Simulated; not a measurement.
# Meshes and cutoff for the phonons of ZrO2 (Cubic zirconia, Fm-3m)

Wanted: convergence of the phonons of ZrO2 (Cubic zirconia, Fm-3m) against cost.

Program: an electronic-structure code. Level of theory: DFT LDA, scalar-relativistic, plane waves, PAW; PAW set soft_1. Results are calculated unless marked as measured.

The database entry behind the starting cell differs from later determinations by our own check (about 0.5 % short), so it need not match the best structure at ambient conditions.

## (1) The starting structure

Symmetry: Fm-3m, No. 225, cubic system. The conventional cell has a = 5.026 Å, b = 5.026 Å, c = 5.026 Å, α = 90.00°, β = 90.00°, γ = 90.00°. Nearest to Zr lie 8 O at 2.18 Å. O has 4 Zr at 2.18 Å nearest. Farther neighbours and most contacts between anions are not listed.

## (2) Relaxing to small forces for the phonons

Phonons need a cell at rest on their own settings, so the relaxation is repeated with tight tolerances on forces and stress on the k mesh and occupations of the first response run.

input.yaml reads:

```yaml
crystal:
  lattice:
    - [0.0, 2.5132368854, 2.5132368854]
    - [2.5132368854, 0.0, 2.5132368854]
    - [2.5132368854, 2.5132368854, 0.0]
  atoms:
    - { symbol: Zr, position: [0.0, 0.0, 0.0] }
    - { symbol: O, position: [0.25, 0.25, 0.25] }
    - { symbol: O, position: [0.75, 0.75, 0.75] }
kpoints:
  mp_grid: { grid: [8, 8, 8] }
hamiltonian:
  xc: lda
  pseudopotentials: { kind: paw, paw: { folder: soft_1 }, xc_functional: pbe }
scf:
  occupations: { method: fixed }
output:
  forces: true
  stress: true
  eigenvalues: true
relax:
  adjacent_minimum: "off"
  f_tol: 0.001
  max_steps: 60
  cell: { stress_tol: 0.01 }
```

Run with:

```console
$ dft run input.yaml --threads 8 --pin off --max-ram 16384MiB --backend cpu --events-out ev --progress --plain --runs-dir out
```

Numbers of over 12 decimals in the logs are rounded to 6 here.

Output:

```text
Engine: dft, aarch64-unknown-linux-gnu
Pseudopotentials: kind: paw
Pseudopotential: Zr, paw, valence charge 12, recommended cutoff 420 eV (normal), soft_1/Zr.paw
Pseudopotential: O, paw, valence charge 6, recommended cutoff 420 eV (normal), soft_1/O.paw
Functional definition: SPW92
  exchange = slater_x
  correlation = pw_c
Crystal: 3 atoms, lattice volume = 31.749 Å³
[...]
F+E_penalty+E_count = -5193.57928236 eV   max|allowed force component| = 5.397e-18 eV/Å   (the final SCF, on the basis selected at the relaxed cell)
  cell:  # Å, volume = 31.7490 Å³
    - [0.0, 2.5132368854, 2.5132368854]
    - [2.5132368854, 0.0, 2.5132368854]
    - [2.5132368854, 2.5132368854, 0.0]
  atoms:
    - { symbol: Zr, position: [0.0, 0.0, 0.0] }
    - { symbol: O, position: [0.25, 0.25, 0.25] }
    - { symbol: O, position: [0.75, 0.75, 0.75] }
[key lines of the parts left out:]
SCF converged after 5 iterations
Free energy (F): -5193.579282 eV
Fermi energy:    12.358905 eV
P = ⅓ Tr σ = -0.0039 GPa (-0.039 kbar)
```

Elapsed: 0.48 s, on 8 threads of Arm Neoverse V2, shared host; peak memory 0.3 GiB.

Little changed from the start: no atom moved by 0.005 Å and no cell edge by 0.1 %.

This step gave:

```
pressure           : -0.003869 GPa
gap on the k-mesh  : 3.351 eV
volume per atom    : 10.58 Å³
direct gap on mesh : 3.793 eV
```

The forces vanish by symmetry and the pressure is -0.004 GPa, within the tolerances set. The cell now holds 10.58 Å³/atom.

## (3) Phonons on a q mesh

Stability and thermal properties need the whole zone. Linear response on a 4×4×4 q mesh gives force constants as far as a supercell of that size would, and the tensors from the zone-centre run are typed in so that the long-range dipole term is interpolated apart.

input.yaml, the sections that differ from step 2:

```yaml
output:
  eigenvalues: true
phonons:
  method: dfpt
  qmesh: [4, 4, 4]
  temperatures: { t_max: 1000, t_step: 50 }
  qpath:
    path:
      - [[0.0, 0.0, 0.0], [0.5, 0.0, 0.5], [0.625, 0.25, 0.625]]
      - [[0.375, 0.375, 0.75], [0.0, 0.0, 0.0], [0.5, 0.5, 0.5], [0.5, 0.25, 0.75], [0.5, 0.0, 0.5]]
    npoints: 10
  non_analytic_term:
    high_frequency_dielectric_tensor: [[5.8014, 0.0, 0.0], [0.0, 5.8014, 0.0], [0.0, 0.0, 5.8014]]
    born_effective_charges:
      - { species: Zr, tensor: [[5.7433, 0.0, 0.0], [0.0, 5.7433, 0.0], [0.0, 0.0, 5.7433]] }
      - { species: O, tensor: [[-2.8717, 0.0, 0.0], [0.0, -2.8717, 0.0], [0.0, 0.0, -2.8717]] }
      - { species: O, tensor: [[-2.8717, 0.0, 0.0], [0.0, -2.8717, 0.0], [0.0, 0.0, -2.8717]] }
    source: "zone-centre run at this cell"
# crystal, kpoints, hamiltonian, scf: as in step 2
# relax: removed
```

Output:

```text
Warning: phonons: the dynamical matrix that this run interpolates holds no multipole term above the dipole-dipole one, and a site of this crystal is no centre of inversion, so its interpolated transverse optical and acoustic branches and sound speeds can stay off near Gamma, and the density of states and the thermodynamics with them. What a run solves at a wave vector of phonons.qpoints, Gamma apart, where the deck admits one, is free of this, and under fd what a larger phonons.supercell samples
[...]
Crystal: 3 atoms, lattice volume = 31.749 Å³
Basis set: ecut = 420 eV, 609 PW (Γ), exchange–correlation on 48×48×48 points (8 copies of the dense FFT grid, shifted against one another)
Bands: 16, of which v1, the nominal top of the filled ones, is band 12 counted from 1 (11 counted from 0)
Symmetry: 48 space group operations
k-points: 29 of 512
[...]
SCF iter   1: F=—  HF=-5193.751765 eV  |F-HF|=—  |Δ(HF+E_count)|=         —  Δρ=5.61e-2  dr2=9.30e-1  ethr=3.10e-3  ⟨swp⟩=4.0  Hψ=2056  notcnv=0  defer=58
[...]
SCF iter   9: F=-5193.579285 eV  HF=-5193.579285 eV  |F-HF|=5.46e-12  |Δ(HF+E_count)|=  5.22e-10  Δρ=1.52e-7  dr2=8.47e-12  ethr=1.00e-12  ⟨swp⟩=6.9  Hψ=3043  notcnv=0
SCF 1 converged in 9 iterations: F = -5193.579285 eV  dr2 = 8.47e-12
[...]
NSCF: frozen V_eff on 29 k-points
[...]
DFPT response loops at q = (0, 0, 0) (fractional): preconditioner auto → none (the input reference at scf.mixing.eps_inf says where Resta's filter doesn't serve); β = 0.50; Broyden in place of MSR1
[...]
SCF converged after 9 iterations
Free energy (F): -5193.579285 eV
[...]
Internal energy: -5193.579285 eV  (E = F + TS)
E sigma→0 (E₀):  -5193.579285 eV
Fermi energy:    12.358904 eV
[...]
--- Band table (eV; the first three rows and the last of 29) ---
  k-point 0: bands = [... 8 lower, 6.8559, 11.8030, 11.8030, 11.8030, 15.7098, 15.7098, 19.0098, 22.2153]
  k-point 1: bands = [... 8 lower, 7.3149, 11.4274, 11.5001, 11.5001, 16.0287, 16.0287, 19.4762, 21.6399]
  k-point 2: bands = [... 8 lower, 8.3771, 10.6801, 10.9870, 10.9870, 16.4817, 16.4817, 19.3484, 21.4990]
  k-point 28: bands = [... 8 lower, 9.8958, 9.8958, 10.9221, 12.1445, 16.8666, 17.0417, 19.0002, 19.0002]
--- Phonons (Γ-DFPT): 2 representative perturbations + reference (Σ response iterations 6) ---
  ASR residual: 1.131e-4 → 0.000e0 eV/Å²; symmetrization residual: 1.385e-6 eV/Å²
  ASR residual per site (eV/Å²): 1.13e-4 2.81e-5 2.81e-5
  Γ frequencies (cm⁻¹): 0.00 0.00 0.00 262.41 262.41 262.41 580.30 580.30 580.30
--- Phonons (arbitrary-q DFPT): 8 irreducible q on the 4×4×4 mesh ---
  q = [0.0000, 0.0000, 0.0000] (star 1, of the zone-centre solve; hermiticity 2.43e-7, symmetrization 1.74e-13): -0.00 -0.00 -0.00 262.41 262.41 262.41 580.30 580.30 580.30
  q = [0.0000, 0.0000, 0.2500] (star 8, 2 solved perturbations on 288 of 512 k-point pairs; hermiticity 8.71e-8, symmetrization 4.35e-8): 107.83 107.83 198.35 330.75 330.75 538.41 555.91 555.91 637.79
[...]
q = [0.0000, 0.2500, 0.2500] (star 6, 4 solved perturbations in 528 linear systems a pass and spin channel, the states on 164 of 512 k-point pairs; hermiticity 3.86e-8, symmetrization 2.81e-8): 104.37 104.37 268.72 270.43 270.43 436.71 575.09 575.09 676.59
[...]
sum rule: each row above includes the acoustic sum rule's correction from the zone centre's row sums; it moved no ω² by more than (0.69 cm⁻¹)²
  mesh force constants: q→R imaginary residual 5.56e-18; ASR residual 1.131e-4 → 0.000e0 eV/Å²; symmetrization residual 1.421e-14 eV/Å²
  interpolated dispersion: 63 rows × 9 modes
  density of states and harmonic sums: on the 24×24×24 q-mesh, interpolated from the force constants of a 4×4×4 supercell (with the dipole–dipole term of supplied tensors)
  largest difference from the sums on the solved wave vectors: F 9.06e-3 eV, S 1.16e-5 and C_V 3.54e-6 eV/K
  zero-point energy: 0.206324 eV/cell   skipped modes (ω ≤ 0): 36, of them read as no rigid motion or as one in doubt: 33 (6.532e-2 modes/cell left out, lowest -193.03 cm⁻¹)   left out of the sums: 7.28e-3 of the cell's modes: C_V's classical limit lies that fraction below 3 k_B per atom; for a crystal, a wire or a layer, F and S can be off by more, and a phonons.interpolated_qmesh denser along its periods is the remedy for the sampling
```

Wall time 26 s (8 threads); peak memory 0.9 GiB; 3.1 min of CPU time.

Numbers from this step:

| Item | Value |
| --- | --- |
| sum-rule residual before enforcement | 1.13e-4 eV/Å² |
| lowest frequency on the path | -193.0 cm⁻¹ |
| point group | m-3m |
| highest frequency on the path or at a solved wavevector | 691.8 cm⁻¹ |
| highest optical mode at the zone centre (no LO-TO term) | 580.3 cm⁻¹ |
| lowest optical zone-centre mode | 262.4 cm⁻¹ |
| lowest mode on the q mesh (acoustic modes at Γ apart) | -193.0 cm⁻¹ |

Frequencies (cm⁻¹) solved at each irreducible wavevector; negative means imaginary. Frequencies by wavevector, by row:

```
q in reciprocal lattice units  star  mode 1  mode 2  mode 3  mode 4  mode 5  mode 6  mode 7  mode 8  mode 9
                        0 0 0     1       0       0       0   262.4   262.4   262.4   580.3   580.3   580.3
                     0 0 0.25     8   107.8   107.8   198.3   330.8   330.8   538.4   555.9   555.9   637.8
                     0 0 -0.5     4   126.3   126.3   266.8   408.2   408.2   515.1   515.3   515.3   593.6
                  0 0.25 0.25     6   104.4   104.4   268.7   270.4   270.4   436.7   575.1   575.1   676.6
                  0 0.25 -0.5    24   131.2   175.3   246.1     298     359   368.9   543.8   568.6   660.2
                 0 0.25 -0.25    12   128.4     160   249.4   265.2   429.3   457.4   481.1   585.2   640.4
                  0 -0.5 -0.5     3    -193   137.9   137.9   318.7   318.7   359.4   562.5   562.5   691.8
              0.25 -0.5 -0.25     6    89.6   143.5   256.4     263     263   467.2   467.2   601.1   666.5
```

Interpolated from a 4×4×4 q mesh, with the LO-TO term (at Γ the limit along the path; where Γ stands inside the path, tables give the limit on arrival). Phonon branches along the path, in cm⁻¹:

```
    point  branch 1  branch 2  branch 3  branch 4  branch 5  branch 6  branch 7  branch 8  branch 9
        Γ         0         0         0       262       262       580       580       580       664
  halfway       104       104       269       270       270       437       575       575       677
        X      -193       138       138       319       319       359       562       562       692
  halfway      -162       136       163       312       336       354       556       566       687
        U        35       132       214       287       353       378       536       572       673
jump to K        35       132       214       287       353       378       536       572       673
  halfway       120       124       238       263       398       490       523       585       639
        Γ         0         0         0       262       262       580       580       580       664
  halfway       108       108       198       331       331       538       556       556       638
        L       126       126       267       408       408       515       515       515       594
  halfway       131       205       229       309       354       452       496       581       643
        W        90       144       256       263       263       467       467       601       666
  halfway      -132       140       182       295       324       380       537       580       682
        X      -193       138       138       319       319       359       562       562       692
```

The phonon branches as a text plot (rows in cm⁻¹):

```
    673 |*******************        ******              *********
    636 |                   ********      *****     ****
    600 |                    *****             *****   *******
    563 |********************     ************     ****       ***
    526 |   *            ***    **          *********       **
    489 |    **             *****                 ** ****  *
    452 |      *            ****                    ********
    415 |                  * ** *               *****       *
    378 |       *        ****                 **   * *       **
    342 |        **********      *          **      ****      ***
    305 |       ***********       ***     **          ***   *****
    268 |*********         ***************     ******   ******
    231 |    **           ** ** *            **      ****  **
    194 |   *           **       *          *        ****    *
    157 |             **    ****  **       *       **    ********
    120 |  *   *******************  *     * **************     **
     84 |    **                  ****    ***              **
     47 | ***             *         **  **
     10 |**                          ***
    -27 |
    -64 |                *                                  *
   -101 |                                                    *
   -138 |           *   *                                     *
   -175 |            ***                                       **
         Γ           X  U|K            Γ         L        W     X
```

Symmetry leaves 8 wavevectors to solve. The lowest mode among them, the acoustic zeros apart, lies at q = (0, -0.5, -0.5) and is imaginary, 193.0i cm⁻¹, so the energy falls along it.

## (4) Another q mesh, q mesh 2×2×2

The q mesh is changed to 2×2×2, to see how far the force constants must reach.

input.yaml, as its differences from that of step 3:

```diff
@@ -20,3 +20,3 @@
   method: dfpt
-  qmesh: [4, 4, 4]
+  qmesh: [2, 2, 2]
   temperatures: { t_max: 1000, t_step: 50 }
```

Output:

```text
[...]
Crystal: 3 atoms, lattice volume = 31.749 Å³
Basis set: ecut = 420 eV, 609 PW (Γ), exchange–correlation on 48×48×48 points (8 copies of the dense FFT grid, shifted against one another)
Bands: 16, of which v1, the nominal top of the filled ones, is band 12 counted from 1 (11 counted from 0)
Symmetry: 48 space group operations
k-points: 29 of 512
[...]
SCF iter   1: F=—  HF=-5193.751765 eV  |F-HF|=—  |Δ(HF+E_count)|=         —  Δρ=5.61e-2  dr2=9.30e-1  ethr=3.10e-3  ⟨swp⟩=4.0  Hψ=2056  notcnv=0  defer=58
[...]
SCF iter   9: F=-5193.579285 eV  HF=-5193.579285 eV  |F-HF|=5.46e-12  |Δ(HF+E_count)|=  5.22e-10  Δρ=1.52e-7  dr2=8.47e-12  ethr=1.00e-12  ⟨swp⟩=6.9  Hψ=3043  notcnv=0
SCF 1 converged in 9 iterations: F = -5193.579285 eV  dr2 = 8.47e-12
[...]
SCF converged after 9 iterations
Free energy (F): -5193.579285 eV
[...]
Internal energy: -5193.579285 eV  (E = F + TS)
E sigma→0 (E₀):  -5193.579285 eV
Fermi energy:    12.358904 eV
[...]
--- Band table (eV; the first three rows and the last of 29) ---
  k-point 0: bands = [... 8 lower, 6.8559, 11.8030, 11.8030, 11.8030, 15.7098, 15.7098, 19.0098, 22.2153]
  k-point 1: bands = [... 8 lower, 7.3149, 11.4274, 11.5001, 11.5001, 16.0287, 16.0287, 19.4762, 21.6399]
  k-point 2: bands = [... 8 lower, 8.3771, 10.6801, 10.9870, 10.9870, 16.4817, 16.4817, 19.3484, 21.4990]
  k-point 28: bands = [... 8 lower, 9.8958, 9.8958, 10.9221, 12.1445, 16.8666, 17.0417, 19.0002, 19.0002]
[...]
ASR residual: 1.131e-4 → 0.000e0 eV/Å²; symmetrization residual: 1.385e-6 eV/Å²
  ASR residual per site (eV/Å²): 1.13e-4 2.81e-5 2.81e-5
  Γ frequencies (cm⁻¹): 0.00 0.00 0.00 262.41 262.41 262.41 580.30 580.30 580.30
--- Phonons (arbitrary-q DFPT): 3 irreducible q on the 2×2×2 mesh ---
[...]
interpolated dispersion: 63 rows × 9 modes
[...]
```

It took 4.8 s on 8 threads; peak memory 0.52 GiB.

Frequencies (cm⁻¹) solved at each irreducible wavevector; negative means imaginary. Frequencies by wavevector, by row:

```
q in reciprocal lattice units  star  mode 1  mode 2  mode 3  mode 4  mode 5  mode 6  mode 7  mode 8  mode 9
                        0 0 0     1       0       0       0   262.4   262.4   262.4   580.3   580.3   580.3
                     0 0 -0.5     4   126.3   126.3   266.8   408.2   408.2   515.1   515.3   515.3   593.6
                  0 -0.5 -0.5     3    -193   137.9   137.9   318.7   318.7   359.4   562.5   562.5   691.8
```

Interpolated from a 2×2×2 q mesh, rough between the solved points, with the LO-TO term (at Γ the limit along the path; where Γ stands inside the path, tables give the limit on arrival). The phonon branches at the labelled points (cm⁻¹):

```
    point  branch 1  branch 2  branch 3  branch 4  branch 5  branch 6  branch 7  branch 8  branch 9
        Γ         0         0         0       262       262       580       580       580       664
  halfway       104       104       261       296       296       398       578       578       679
        X      -193       138       138       319       319       359       562       562       692
  halfway      -158       139       160       325       327       351       559       566       683
        U        82       141       205       303       350       364       545       577       661
jump to K        82       141       205       303       350       364       545       577       661
  halfway       132       134       223       285       412       491       498       592       630
        Γ         0         0         0       262       262       580       580       580       664
  halfway       112       112       190       345       345       543       543       547       631
        L       126       126       267       408       408       515       515       515       594
  halfway       136       205       260       311       321       454       502       607       614
        W       142       194       204       261       261       472       472       630       633
  halfway      -115       140       180       292       328       378       540       584       675
        X      -193       138       138       319       319       359       562       562       692
```

The phonon branches as a text plot (rows in cm⁻¹):

```
    673 |******************         ******                  *****
    636 |                  **  *****      ****         *****
    600 |                  *********          **********    **
    563 |******************       ***********      **         ***
    526 |   *              **    *          **********      **
    489 |                    ** *                 *   ******
    452 |    **              ***                   ******  *
    415 |      *            *** *              *****        *
    378 |                 **     *           **    **        **
    342 |        **********       **        *        *        ***
    305 |      ******** ***         *     **          **    *****
    268 |*******           * *************     ***************
    231 |    **  *         ******            **        **  *
    194 |               ***  **  *          *        **  ** **
    157 |   *         **********  **       *       **   *********
    120 |  *   *********       ******     * ************       **
     84 |   ***           *       ***    ***                *
     47 | **      **                **  **
     10 |*                            **
    -27 |                *
    -64 |                                                    *
   -101 |               *
   -138 |                                                     *
   -175 |           ****                                       **
         Γ           X  U|K            Γ         L        W     X
```

The highest branch reaches 692 cm⁻¹ on this path, at X. A branch goes imaginary (drawn negative), down to -193 cm⁻¹ at X, so this structure is not a minimum of the harmonic energy.

[end of part 1 of 4]

[Logs are printed without paths, hosts, clocks, repeated set-up lines and the standing remarks that a program may print on its own settings, such as how far it seeks lower states.]

[Hosts, paths, dates, database ids (printed as entryN), source tags and the programs' standing remarks are cut or masked in the printed files.]
